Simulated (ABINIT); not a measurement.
# B2O3 (Cmc2_1): G0W0 with ABINIT, start to end, part 2 of 3

How does a plane-wave GW calculation on B2O3 (Cmc2_1) run from the first input to the gap?

ABINIT 10.8.3; LDA and many-body steps on it, plane waves. Known limits of the many-body steps: not at the basis limit; coarse k mesh.

So far. Step 2 (Ground state): The gap is indirect, with the least direct gap 0.29 eV higher.

## (3) Bands along the symmetry lines

Level of this step: DFT, LDA, plane waves, norm-conserving pseudopotentials (ABINIT).

The cheap functional maps the bands first; the places of the edges decide which points the dearer methods must see.

File run.abi:

```
acell 3*1.0 Angstrom
rprim 
  3.908652957500 -2.309224812200 0.000000000000
  3.908652957500 2.309224812200 0.000000000000
  0.000000000000 0.000000000000 4.133428500000
ntypat 2
znucl 5 8
natom 10
typat 1 1 1 1 2 2 2 2 2 2
xred 
  0.324448730000 0.005559930000 0.432205470000
  0.675551270000 0.994440070000 0.932205470000
  0.005559930000 0.324448730000 0.932205470000
  0.994440070000 0.675551270000 0.432205470000
  0.245118930000 0.754881070000 0.499814370000
  0.754881070000 0.245118930000 0.999814370000
  0.660523020000 0.921122190000 0.581586350000
  0.339476980000 0.078877810000 0.081586350000
  0.921122190000 0.660523020000 0.081586350000
  0.078877810000 0.339476980000 0.581586350000
pp_dirpath "pseudos"
pseudos "B.upf, O.upf"
ecut 36
iscf -2
irdden 1
kptopt 0
nkpt 48
kpt 
  0.00000000 0.00000000 0.00000000
  0.12500000 0.12500000 0.00000000
  0.25000000 0.25000000 0.00000000
  0.37500000 0.37500000 0.00000000
  0.50000000 0.50000000 0.00000000
  0.54068485 0.45931515 0.00000000
  0.58136970 0.41863030 0.00000000
  0.62205455 0.37794545 0.00000000
  0.66273940 0.33726060 0.00000000
  0.33726060 -0.33726060 0.00000000
  0.25294545 -0.25294545 0.00000000
  0.16863030 -0.16863030 0.00000000
  0.08431515 -0.08431515 0.00000000
  0.00000000 0.00000000 0.00000000
  0.00000000 0.00000000 -0.12500000
  0.00000000 0.00000000 -0.25000000
  0.00000000 0.00000000 -0.37500000
  0.00000000 0.00000000 -0.50000000
  0.08431515 -0.08431515 -0.50000000
  0.16863030 -0.16863030 -0.50000000
  0.25294545 -0.25294545 -0.50000000
  0.33726060 -0.33726060 -0.50000000
  0.66273940 0.33726060 -0.50000000
  0.62205455 0.37794545 -0.50000000
  0.58136970 0.41863030 -0.50000000
  0.54068485 0.45931515 -0.50000000
  0.50000000 0.50000000 -0.50000000
  0.50000000 0.50000000 -0.37500000
  0.50000000 0.50000000 -0.25000000
  0.50000000 0.50000000 -0.12500000
  0.50000000 0.50000000 0.00000000
  0.00000000 0.00000000 0.00000000
  0.12500000 0.00000000 0.00000000
  0.25000000 0.00000000 0.00000000
  0.37500000 0.00000000 0.00000000
  0.50000000 0.00000000 0.00000000
  0.50000000 0.00000000 -0.12500000
  0.50000000 0.00000000 -0.25000000
  0.50000000 0.00000000 -0.37500000
  0.50000000 0.00000000 -0.50000000
  0.37500000 0.00000000 -0.50000000
  0.25000000 0.00000000 -0.50000000
  0.12500000 0.00000000 -0.50000000
  0.00000000 0.00000000 -0.50000000
  0.12500000 0.12500000 -0.50000000
  0.25000000 0.25000000 -0.50000000
  0.37500000 0.37500000 -0.50000000
  0.50000000 0.50000000 -0.50000000
istwfk *1
nband 38
nbdbuf 9
tolwfr 1e-07
nstep 50
prtwf 0
prtvol 0
indata_prefix "in"
outdata_prefix "out"
tmpdata_prefix "tmp"
```

Started as:

```
$ OMP_NUM_THREADS=1 mpirun -n 8 abinit run.abi > log
```

Numbers of over 12 decimals in the logs are rounded to 6 here.

The program printed:

```text
.Version 10.8.3 of ABINIT. v10.8.2 released Aug 2026.

 Symmetries : space group Cm c 2_1 (# 36); Bravais oC (1-face-center ortho.)
[... echo of the input left out ...]
== DATASET  1 ==================================================================
-   mpi_nproc: 8, omp_nthreads: 1 (-1 if OMP is not activated)

--- !DatasetInfo
iteration_state: {dtset: 1, }
dimensions: {natom: 10, nkpt: 48, mband: 38, nsppol: 1, nspinor: 1, nspden: 1, mpw: 5222, }
cutoff_energies: {ecut:  36.0, pawecutdg:  -1.0, }
electrons: {nelect:   4.80000000E+01, charge:   0.00000000E+00, occopt:   1.00000000E+00, tsmear:   1.00000000E-02, }

 Real(R)+Recip(G) space primitive vectors, cartesian coordinates (Bohr,Bohr^-1):
 R(1)=  7.3862836 -4.3638025  0.0000000  G(1)=  0.0676930 -0.1145790  0.0000000
 R(2)=  7.3862836  4.3638025  0.0000000  G(2)=  0.0676930  0.1145790  0.0000000
 R(3)=  0.0000000  0.0000000  7.8110478  G(3)=  0.0000000  0.0000000  0.1280238
 Unit cell volume ucvol=  5.0353580E+02 bohr^3
 Angles (23,13,12)=  9.00000000E+01  9.00000000E+01  6.11490279E+01 degrees

 getcut: wavevector=  0.0000  0.0000  0.0000  ngfft=  48  48  45
         ecut(hartree)=     36.000   => boxcut(ratio)=   2.07192

--- Pseudopotential description ------------------------------------------------
- B Generated using ONCVPSP code by D. R. Hamann
-  5.00000   3.00000  180309                  znucl, zion, pspdat
12 -1012 1 -1 1498                            pspcod,pspxc,lmax,lloc,mmax
     nproj     2     2     0
  pspatm : epsatm=    3.19369156
         --- l  ekb(1:nproj) -->
             0    8.437831    1.245441
             1   -3.670611   -0.766497
 pspatm: atomic psp has been read  and splines computed

- O Generated using ONCVPSP code by D. R. Hamann
-  8.00000   6.00000  201201                  znucl, zion, pspdat
12 -1012 2 -1 926                             pspcod,pspxc,lmax,lloc,mmax
     nproj     2     2     1
  pspatm : epsatm=    6.27558587
         --- l  ekb(1:nproj) -->
             0    6.026028    0.816167
[...]
2   -1.033686
 pspatm: atomic psp has been read  and splines computed

--------------------------------------------------------------------------------

================================================================================
 prteigrs : about to open file out_EIG
 Non-SCF case, kpt    1 (  0.00000  0.00000  0.00000), residuals and eigenvalues=
  2.09E-08  1.51E-08  6.92E-08  1.71E-08  2.41E-08  1.79E-08  8.49E-08  1.92E-08
  3.95E-08  5.53E-08  4.66E-08  6.73E-08  3.98E-08  2.08E-08  2.64E-08  2.02E-08
  8.56E-08  2.26E-08  4.54E-08  3.50E-08  6.32E-08  5.26E-08  6.62E-08  3.90E-08
[...]
1.15E-07  8.73E-05  1.26E-04  9.12E-05  2.58E-04  1.07E-03
 -6.9597E-01 -5.8491E-01 -5.8039E-01 -5.7191E-01 -5.3952E-01 -5.3546E-01
 -2.6114E-01 -2.4631E-01 -2.3927E-01 -1.8659E-01 -1.6681E-01 -1.4537E-01
[...]
--- !ResultsGS
iteration_state: {dtset: 1, }
comment   : Summary of ground state results
lattice_vectors:
- [  7.3862836,  -4.3638025,   0.0000000, ]
- [  7.3862836,   4.3638025,   0.0000000, ]
- [  0.0000000,   0.0000000,   7.8110478, ]
lattice_lengths: [   8.57904,    8.57904,    7.81105, ]
lattice_angles: [ 90.000,  90.000,  61.149, ] # degrees, (23, 13, 12)
lattice_volume:   5.0353580E+02
convergence: {deltae:  0.000E+00, res2:  0.000E+00, residm:  9.962E-08, diffor:  0.000E+00, }
etotal    :  -1.11314792E+02
entropy   :   0.00000000E+00
fermie    :   1.05660548E-01
cartesian_stress_tensor: null
pressure_GPa: null
xred      :
- [  3.2445E-01,   5.5599E-03,   4.3221E-01,  B]
- [  6.7555E-01,   9.9444E-01,   9.3221E-01,  B]
- [  5.5599E-03,   3.2445E-01,   9.3221E-01,  B]
- [  9.9444E-01,   6.7555E-01,   4.3221E-01,  B]
- [  2.4512E-01,   7.5488E-01,   4.9981E-01,  O]
- [  7.5488E-01,   2.4512E-01,   9.9981E-01,  O]
- [  6.6052E-01,   9.2112E-01,   5.8159E-01,  O]
- [  3.3948E-01,   7.8878E-02,   8.1586E-02,  O]
- [  9.2112E-01,   6.6052E-01,   8.1586E-02,  O]
- [  7.8878E-02,   3.3948E-01,   5.8159E-01,  O]
cartesian_forces: null
force_length_stats: {min: null, max: null, mean: null, }

 Integrated electronic density in atomic spheres:
 ------------------------------------------------
 Atom  Sphere_radius  Integrated_density
[...]
================================================================================

 ----iterations are completed or convergence reached----

 Mean square residual over all n,k,spin=   51.313E-09; max=  99.620E-09
 reduced coordinates (array xred) for   10 atoms
[...]
0.921122190000      0.660523020000      0.081586350000
       0.078877810000      0.339476980000      0.581586350000

 cartesian coordinates (angstrom) at end:
    1      1.289889    -0.736386     1.786490
    2      6.527417     0.736386     3.853205
    3      1.289889     0.736386     3.853205
[...]
9      6.182102    -0.601782     0.337231
   10      1.635204     0.601782     2.403946
 length scales=  1.889726125908  1.889726125908  1.889726125908 bohr
              =  1.000000000000  1.000000000000  1.000000000000 angstroms
 prteigrs : about to open file out_EIG
 Eigenvalues (hartree) for nkpt=  48  k points:
 kpt#   1, nband= 38, wtk=  1.00000, kpt=  0.0000  0.0000  0.0000 (reduced coord)
[...]
kpt#   2, nband= 38, wtk=  1.00000, kpt=  0.1250  0.1250  0.0000 (reduced coord)
[...]
kpt#   3, nband= 38, wtk=  1.00000, kpt=  0.2500  0.2500  0.0000 (reduced coord)
[...]
kpt#  47, nband= 38, wtk=  1.00000, kpt=  0.3750  0.3750 -0.5000 (reduced coord)
[...]
0.58892    0.58893    0.61105    0.61111    0.66402    0.69036
 kpt#  48, nband= 38, wtk=  1.00000, kpt=  0.5000  0.5000 -0.5000 (reduced coord)
[...]
-0.00849   -0.00849    0.04688    0.04688    0.05782    0.05782    0.08579    0.08579
   0.44511    0.44511    0.45313    0.45313    0.53898    0.53898    0.54103    0.54103
   0.59812    0.59813    0.60382    0.60383    0.66361    0.66399

== END DATASET(S) ==============================================================
================================================================================

 -outvars: echo values of variables after computation  --------
            nband          38
             nkpt          48
          spgroup          36
 [... the other variables as echoed above ...]

 Calculation completed.
```

It took 24 s on 8 MPI ranks of Arm Neoverse V1, shared host; peak memory 0.66 GiB; 3.2 min of CPU time.

Numbers from this step:

- gap: 8.453 eV
- k of the valence top: 0, 0, -0.375
- k of the conduction bottom: 0, 0, 0
- least direct gap: 8.726 eV

The gap is 8.453 eV, +0.019 eV from the run before at this level.

Electronic bands along the path, in eV, zero at the top of the highest filled band:

```
     point  band 21  band 22  band 23  band 24  band 25  band 26  band 27  band 28
         Γ    -1.43    -0.64    -0.30    -0.27     8.45     8.98     9.51    10.34
   halfway    -1.07    -0.70    -0.51    -0.47     8.92     8.94     9.20    10.50
         Y    -0.89    -0.79    -0.77    -0.43     9.03     9.40     9.56    10.12
   halfway    -0.96    -0.88    -0.84    -0.45     8.79     9.23    10.20    10.29
        F0    -1.15    -0.84    -0.80    -0.39     8.68     9.42    10.20    11.11
jump to Δ0    -1.15    -0.84    -0.80    -0.39     8.68     9.42    10.20    11.11
   halfway    -1.54    -0.74    -0.70    -0.08     9.17     9.28     9.72    10.31
         Γ    -1.43    -0.64    -0.30    -0.27     8.45     8.98     9.51    10.34
   halfway    -1.04    -0.85    -0.28    -0.09     9.38     9.49     9.66     9.77
         Z    -0.82    -0.82    -0.03    -0.03     8.88     8.88    10.50    10.50
   halfway    -1.03    -1.03    -0.09    -0.09     9.16     9.16    10.13    10.13
        B0    -1.13    -1.13    -0.41    -0.41     9.26     9.26     9.85     9.85
jump to G0    -1.13    -1.13    -0.41    -0.41     9.26     9.26     9.85     9.85
   halfway    -1.41    -1.41    -0.49    -0.49     9.24     9.24     9.59     9.59
         T    -1.28    -1.28    -0.52    -0.52     9.26     9.26     9.47     9.47
   halfway    -1.13    -0.99    -0.70    -0.45     9.12     9.16    10.10    10.11
         Y    -0.89    -0.79    -0.77    -0.43     9.03     9.40     9.56    10.12
 jump to Γ    -1.43    -0.64    -0.30    -0.27     8.45     8.98     9.51    10.34
   halfway    -1.46    -0.64    -0.58    -0.21     9.02     9.28     9.47    10.44
         S    -1.41    -0.79    -0.45    -0.22     9.47     9.57     9.62    10.36
   halfway    -0.82    -0.73    -0.41    -0.26     8.97     9.24    10.00    10.32
         R    -0.55    -0.55    -0.34    -0.34     9.36     9.36    10.20    10.20
   halfway    -0.90    -0.90    -0.08    -0.08     9.09     9.09    10.35    10.35
         Z    -0.82    -0.82    -0.03    -0.03     8.88     8.88    10.50    10.50
   halfway    -1.04    -1.04    -0.16    -0.16     9.00     9.00    10.10    10.10
         T    -1.28    -1.28    -0.52    -0.52     9.26     9.26     9.47     9.47
```

## (4) Empty states on the mesh, 3×3×2 mesh, 148 bands

The sums over transitions need many empty states on a uniform mesh; this step solves for them.

File run.abi:

```
acell 3*1.0 Angstrom
rprim 
  3.908652957500 -2.309224812200 0.000000000000
  3.908652957500 2.309224812200 0.000000000000
  0.000000000000 0.000000000000 4.133428500000
ntypat 2
znucl 5 8
natom 10
typat 1 1 1 1 2 2 2 2 2 2
xred 
  0.324448730000 0.005559930000 0.432205470000
  0.675551270000 0.994440070000 0.932205470000
  0.005559930000 0.324448730000 0.932205470000
  0.994440070000 0.675551270000 0.432205470000
  0.245118930000 0.754881070000 0.499814370000
  0.754881070000 0.245118930000 0.999814370000
  0.660523020000 0.921122190000 0.581586350000
  0.339476980000 0.078877810000 0.081586350000
  0.921122190000 0.660523020000 0.081586350000
  0.078877810000 0.339476980000 0.581586350000
pp_dirpath "pseudos"
pseudos "B.upf, O.upf"
ecut 36
ngkpt 3 3 2
nshiftk 1
shiftk 0 0 0
kptopt 1
chksymbreak 0
irdden 1
istwfk *1
nband 148
prtvol 0
optdriver 6
gwr_task "HDIAGO"
paral_kgb 0
occopt 1
indata_prefix "in"
outdata_prefix "out"
tmpdata_prefix "tmp"
```

The program printed:

```text
[banner, memory and clock lines left out]
.Version 10.8.3 of ABINIT. v10.8.2 released Aug 2026.

 Symmetries : space group Cm c 2_1 (# 36); Bravais oC (1-face-center ortho.)
[... echo of the input left out ...]
== DATASET  1 ==================================================================
-   mpi_nproc: 8, omp_nthreads: 1 (-1 if OMP is not activated)

--- !DatasetInfo
iteration_state: {dtset: 1, }
dimensions: {natom: 10, nkpt: 8, mband: 148, nsppol: 1, nspinor: 1, nspden: 1, mpw: 5220, }
cutoff_energies: {ecut:  36.0, pawecutdg:  -1.0, }
electrons: {nelect:   4.80000000E+01, charge:   0.00000000E+00, occopt:   1.00000000E+00, tsmear:   1.00000000E-02, }

.Using double precision arithmetic; gwpc =  8

- Reading GS density from: in_DEN

--- Pseudopotential description ------------------------------------------------
- B Generated using ONCVPSP code by D. R. Hamann
-  5.00000   3.00000  180309                  znucl, zion, pspdat
12 -1012 1 -1 1498                            pspcod,pspxc,lmax,lloc,mmax
     nproj     2     2     0
  pspatm : epsatm=    3.19369156
         --- l  ekb(1:nproj) -->
             0    8.437831    1.245441
             1   -3.670611   -0.766497
 pspatm: atomic psp has been read  and splines computed

- O Generated using ONCVPSP code by D. R. Hamann
-  8.00000   6.00000  201201                  znucl, zion, pspdat
12 -1012 2 -1 926                             pspcod,pspxc,lmax,lloc,mmax
     nproj     2     2     1
  pspatm : epsatm=    6.27558587
         --- l  ekb(1:nproj) -->
             0    6.026028    0.816167
             1   -4.798959   -1.172522
             2   -1.033686
 pspatm: atomic psp has been read  and splines computed

   2.42055751E+03                                ecore*ucvol(ha*bohr**3)

 Total charge density [el/Bohr^3]
)     Maximum=    1.0400E+00  at reduced coord.    0.9792    0.6667    0.0667
)     Minimum=    2.5479E-03  at reduced coord.    0.3333    0.6667    0.9778
   Integrated=    4.8000E+01

 === KS gaps after direct diagonalization ===
 Indirect band gap semiconductor
 Fundamental gap:     8.480 (eV)
   VBM:     2.829 (eV) at k: [ 0.0000E+00,  0.0000E+00,  5.0000E-01]
   CBM:    11.310 (eV) at k: [ 0.0000E+00,  0.0000E+00,  0.0000E+00]
 Direct gap:         8.726 (eV) at k: [ 0.0000E+00,  0.0000E+00,  0.0000E+00]

== END DATASET(S) ==============================================================

 -outvars: echo values of variables after computation  --------
           etotal      0.0000000000E+00
            nband         148
             nkpt           8
          spgroup          36
 [... the other variables as echoed above ...]

 Calculation completed.
```

Run time: 1.7 min. Hardware: 8 MPI ranks; peak memory 12 GiB.

Numbers from this step:

| Item | Value |
| --- | --- |
| gap | 8.480 eV |
| k of the valence top | 0, 0, 0.5 |
| k of the conduction bottom | 0, 0, 0 |
| least direct gap | 8.726 eV |
| k points computed | 8 |
| lowest point of the top converged band, above the valence top | 69.0398 eV |

On this mesh the gap is 8.480 eV. The earlier step found 8.434 eV, so this mesh misses an edge.

## (5) Screening, 3×3×2 mesh, 140 bands, screening to 106.1 eV

The RPA dielectric matrix is built and inverted for each q.

This step: RPA screening on LDA, plane waves, norm-conserving pseudopotentials.

run.abi: that of step 4 with these lines changed.

```diff
@@ -28,10 +28,11 @@
 chksymbreak 0
-irdden 1
 istwfk *1
-nband 148
-prtvol 0
-optdriver 6
-gwr_task "HDIAGO"
-paral_kgb 0
 occopt 1
+irdwfk 1
+optdriver 3
+nband 140
+ecuteps 3.9
+inclvkb 2
+awtr 1
+symchi 1
 indata_prefix "in"
```

The program printed:

```text
.Version 10.8.3 of ABINIT. v10.8.2 released Aug 2026.

 Symmetries : space group Cm c 2_1 (# 36); Bravais oC (1-face-center ortho.)
[... echo of the input left out ...]
== DATASET  1 ==================================================================
-   mpi_nproc: 8, omp_nthreads: 1 (-1 if OMP is not activated)

--- !DatasetInfo
iteration_state: {dtset: 1, }
dimensions: {natom: 10, nkpt: 8, mband: 140, nsppol: 1, nspinor: 1, nspden: 1, mpw: 5220, }
cutoff_energies: {ecut:  36.0, pawecutdg:  -1.0, }
electrons: {nelect:   4.80000000E+01, charge:   0.00000000E+00, occopt:   1.00000000E+00, tsmear:   1.00000000E-02, }

 SCREENING: Calculation of the susceptibility and dielectric matrices

 Based on a program developped by R.W. Godby, V. Olevano, G. Onida, and L. Reining.
 Incorporated in ABINIT by V. Olevano, G.-M. Rignanese, and M. Torrent.
.Using double precision arithmetic ; gwpc =  8

[... cell and pseudopotentials left out ...]
--------------------------------------------------------------------------------

 ==== K-mesh for the wavefunctions ====
 Number of points in the irreducible wedge :     8
[... list of points left out ...]
 Together with  4 symmetry operations and time-reversal symmetry
 yields    18 points in the full Brillouin Zone.

 ==== Q-mesh for the screening function ====
 Number of points in the irreducible wedge :     8
[... list of points left out ...]
 Together with  4 symmetry operations and time-reversal symmetry
 yields    18 points in the full Brillouin Zone.

 setmesh: FFT mesh size selected  =    36x   36x   30
          total number of points  =        38880

 vcoul_init : cutoff-mode = AUXILIARY_FUNCTION
 q-points for optical limit:   1
     1)      0.000010    0.000020    0.000030

- screening: taking advantage of time-reversal symmetry
- Maximum band index for partially occupied states nbvw = 24
- Remaining bands to be divided among processors   nbcw = 116
- Number of bands treated by each node ~14

 Number of electrons calculated from density =   48.0000; Expected =   48.0000
 average of density, n =  0.095326
 r_s =    1.3580
 omega_plasma =   29.7825 [eV]

 calculating chi0 at frequencies [eV] :
  1    0.000000E+00    0.000000E+00
  2    0.000000E+00    2.978249E+01

--------------------------------------------------------------------------------
  q-point number  1        q = ( 0.000000, 0.000000, 0.000000) [r.l.u.]
--------------------------------------------------------------------------------
[... chi0 elements left out ...]
 For q-point:  0.000010 0.000020 0.000030
  dielectric constant =   2.9481
  dielectric constant without local fields =   3.1047

  Average fulfillment of the sum rule on Im[epsilon] for q-point    1 :     64.43  [%]
[... wings left out ...]
  q-point number  2        q = ( 0.333333, 0.000000, 0.000000) [r.l.u.]
--------------------------------------------------------------------------------
[... chi0 elements left out ...]
  Average fulfillment of the sum rule on Im[epsilon] for q-point    2 :     72.24  [%]

 [... 6 further q-points ...]
```

It took 38 s on 8 MPI ranks; peak memory 2.4 GiB; 5.1 min of CPU time.

This step gave:

* ε∞ with local fields, on this mesh, along the program's q direction: 2.948
* the same without local fields: 3.105
* plasma frequency: 29.78 eV
* plane waves in the screening matrix: 187

Local fields lower ε∞ by 5 %. On a Γ-centred mesh this coarse the value itself is usually too large, while a short band sum pulls it down.

(Continued in part 3 of 3.)

[Paths, hosts, dates, memory and timing lines, banners, echoed tables and standing remarks are left out of the program output.]

[Logs are printed without paths, hosts, clocks, repeated set-up lines and the standing remarks that a program may print on its own settings, such as how far it seeks lower states.]

[Runs of the session that timed out or met a known fault of the program may be left out.]

[Hosts, paths, dates, database ids (printed as entryN), source tags and the programs' standing remarks are cut or masked in the printed files.]

[G0W0 gaps are taken among the corrected bands and points alone; a level outside them can change the order at an edge.]

[Where the unnamed code stands beside ABINIT at settings called matched, ABINIT's density can come from a denser mesh and the files from another edition; pairs whose starting gaps differed by over 0.03 eV were left out, so agreement reads better than it is.]
